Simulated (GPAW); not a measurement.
## A GW run on KF (Carobbiite) in GPAW, with inputs changed

A base run on KF (Carobbiite), then changed inputs.

Main program and level: GPAW 26.7.0; PBE and many-body steps on it, plane waves.

## Step 1: The starting structure

Symmetry: Fm-3m, No. 225, cubic system. Conventional cell: a = 5.344 Å, b = 5.344 Å, c = 5.344 Å, α = 90.00°, β = 90.00°, γ = 90.00°. K has 6 F at 2.67 Å nearest. Nearest to F lie 6 K at 2.67 Å. Farther neighbours and most contacts between anions are not listed.

Structure file:

```
K F
1.0
     0.00000    2.67185    2.67185
     2.67185    0.00000    2.67185
     2.67185    2.67185    0.00000
K F
1 1
Direct
  0.00000 0.00000 0.00000
  0.50000 0.50000 0.50000
```

The cell and positions come from the Crystallography Open Database and are kept as given unless a step says otherwise.

## Step 2: Base

This step: GPAW 26.7.0; G0W0 on PBE, plane waves, PAW.

Now the one-shot GW correction: screening in the RPA, then the self-energy of the levels asked for.

Contents of run.py:

```python
import json
import numpy as np
from gpaw.mpi import world
from gpaw.response.g0w0 import G0W0

gw = G0W0('full.gpw',
    filename='gw',
    kpts=[0],
    bands=(6, 10),
    ecut=105,
    nbands=93,
    integrate_gamma='WS',
    ppa=True)
gw.calculate()
res = {mode: {k: v for k, v in r.items() if k != 'sigma_eskwn'}
       for mode, r in gw.all_results.items()}

if world.rank == 0:
    with open('result.json', 'w') as f:
        json.dump(res, f, default=lambda x: x.tolist())
```

Command:

```sh
$ mpirun -n 4 gpaw python run.py
```

Numbers of over 12 decimals in the logs are rounded to 6 here.

The log of the run:

```text
Using integrator: PointIntegrator
FrequencyGridDescriptor(from 0.000+0.000j to 0.000+27.211j eV, 2 points)
Nonperiodic BCs:  [False False False]
Using integrator: PointIntegrator
FrequencyGridDescriptor(from 0.000+0.000j to 0.000+27.211j eV, 2 points)
Nonperiodic BCs:  [False False False]
  ___  _ _ _
 |   || | | |
 | | || | | |
 |__ ||_____|
 |___|

BZ k-points: Symmetries present (total): 48

  [... matrices ...]
216 k-points: 6 x 6 x 6 Monkhorst-Pack grid + [1/12,1/12,1/12]
16 k-points in the irreducible part of the Brillouin zone
       k-points in crystal coordinates                weights
   0:     0.00000000    0.00000000    0.00000000          1/216
   1:     0.16666667    0.16666667    0.00000000          6/216
   2:     0.16666667    0.16666667    0.16666667          8/216
   3:     0.33333333    0.16666667    0.16666667         12/216
   4:     0.33333333    0.33333333   -0.33333333         12/216
   5:     0.33333333    0.33333333    0.00000000          6/216
   6:     0.33333333    0.33333333    0.16666667         24/216
   7:     0.33333333    0.33333333    0.33333333          8/216
   8:     0.50000000    0.33333333   -0.33333333         24/216
   9:     0.50000000    0.33333333   -0.16666667         12/216
          ...
  15:     0.50000000    0.50000000    0.50000000          4/216

Distributing spins, k-points and bands (1 x 1 x 4) over 4 processes
Number of blocks: 1

Quasi particle states:
k-points (IBZ indices): [0]
Band range: (6, 10)
  [... matrices ...]
Computational parameters:
Plane wave cut-off: 105 eV
Number of bands: 93
Coulomb cutoff: None
Broadening: 0.1 eV

fxc modes: GW
Kernel: RPA
Using Godby-Needs plasmon-pole approximation:
  Fitting energy: i*E0, E0 = 1.000 Hartree
Summing all q:

Calculating screened Coulomb potential
No Coulomb truncation
FrequencyGridDescriptor(from 0.000+0.000j to 0.000+27.211j eV, 2 points)
Removing empty qpoint cache files...

Calculating chi0 body with:
    Ground state adapter containing:
    Number of spins: 1
    Number of kpoints: 216
    Number of irreducible kpoints: 16
    Number of completely occupied states: 8
    Number of partially occupied states: 8
    Occupied states memory: 1.6875 M / cpu

    Linear response parametrization:
    q_c: [1.3877787807814457e-17, 1.3877787807814457e-17, 1.3877787807814457e-17]
    Number of frequency points: 2
    Planewave cutoff: 105.0
    Number of bands: 93
    Number of planewaves: 89
    Broadening (eta): 1e-06
    comm.size: 4
    kncomm.size: 4
    blockcomm.size: 1

    Memory estimate of potentially large arrays:
        chi0_wGG: 0.241730 M / cpu
Integrating chi0 body.

Symmetries of q_c:
    Direct symmetries (Uq -> q): 48
    Indirect symmetries (TUq -> q): 0
In total 48 allowed symmetries.

  [... matrices ...]
16 groups of equivalent kpoints. 92.592593% reduction.

Integral kind: response function
Integrating chi0 head and wings.

Symmetries of q_c:
    Direct symmetries (Uq -> q): 48
    Indirect symmetries (TUq -> q): 0
In total 48 allowed symmetries.

  [... matrices ...]
16 groups of equivalent kpoints. 92.592593% reduction.

Integral kind: response function wings

Calculating chi0 body with:
    Ground state adapter containing:
    Number of spins: 1
    Number of kpoints: 216
    Number of irreducible kpoints: 16
    Number of completely occupied states: 8
    Number of partially occupied states: 8
[... the further q-points ...]

Results:
f:      Occupation numbers
eps:     KS-eigenvalues [eV]
vxc:     KS vxc [eV]
exx:     Exact exchange [eV]
sigma:   Self-energies [eV]
dsigma:  Self-energy derivatives
Z:       Renormalization factors
qp:      QP-energies [eV]

k-point 0 (0): (0.000, 0.000, 0.000)                GW
band       f     eps     vxc     exx   sigma  dsigma       Z      qp
                                                                   GW
   6   1.000  -0.351 -23.011 -30.632   4.769  -0.235   0.810  -2.662
   7   1.000  -0.351 -23.011 -30.632   4.769  -0.235   0.810  -2.662
   8   0.000   5.830  -8.812  -4.829  -2.821  -0.110   0.901   6.877
   9   0.000  10.304 -11.318  -5.387  -3.008  -0.117   0.895  12.920
```

Elapsed: 1.7 min, on 4 MPI ranks of Intel Xeon Platinum 8375C at 2.90GHz (Ice Lake), shared host; peak memory 1.6 GiB.

This step gave:

- G0W0 gap on the points computed: 9.539 eV
- least direct G0W0 gap on the computed points: 9.539 eV
- Z at the valence top: 0.8100
- Z at the conduction bottom: 0.9010
- starting gap on the mesh: 6.182 eV
- k of the valence top: 0, 0, 0
- k of the conduction bottom: 0, 0, 0

The gap on the mesh goes from 6.18 eV to 9.54 eV, a correction of +3.36 eV.

## Step 3: Point off the mesh

Edit run.py of step 2 so:

```diff
@@ -7,6 +7,6 @@
     filename='gw',
-    kpts=[0],
+    kpts=[[0.137, 0.291, 0]],
     bands=(6, 10),
-    ecut=105,
-    nbands=93,
+    ecut=140,
+    nbands=143,
     integrate_gamma='WS',
```

Command:

```sh
$ mpirun -n 4 gpaw python run.py
```

The log of the run:

```text

--- the script ended with ---
ValueError: Could not find k-point: [0.137, 0.291, 0]
```

Elapsed: 13 s, on 4 MPI ranks; peak memory 0.59 GiB.

The run stopped with an error after 13 s.

The program's words: ValueError: Could not find k-point: [0.137, 0.291, 0]

The fault put into this input: point off the mesh.

## Step 4: The runs together

Times are wall times on 4 MPI ranks of Intel Xeon Platinum 8375C at 2.90GHz (Ice Lake), shared host, good to a factor of about two.

```csv
run,mesh,bands,screening cutoff (eV),DFT gap (eV),gap on the mesh (eV),direct (eV),time
base,6×6×6,93,105,6.182,9.539,9.539,1.7 min
```

## Step 5: Outcome

| Property | Result |
| --- | --- |
| base | 9.539 eV |
| known limits | not at the basis limit |

In words: Bands and cutoff are finite, so the gap is not at the basis limit. The miss can reach some tenths of an eV and take either sign; the mesh is an error of its own. These stock PAW sets were not made for GW. In the G0W0 run levels were corrected at 1 k point alone, so a gap called «on the mesh» is the least over those, and an edge elsewhere would be missed.

[Paths, hosts, dates, memory and timing lines, banners, echoed tables and standing remarks are left out of the program output.]

[Logs are printed without paths, hosts, clocks, repeated set-up lines and the standing remarks that a program may print on its own settings, such as how far it seeks lower states.]

[Runs of the session that timed out or met a known fault of the program may be left out.]

[Hosts, paths, dates, database ids (printed as entryN), source tags and the programs' standing remarks are cut or masked in the printed files.]
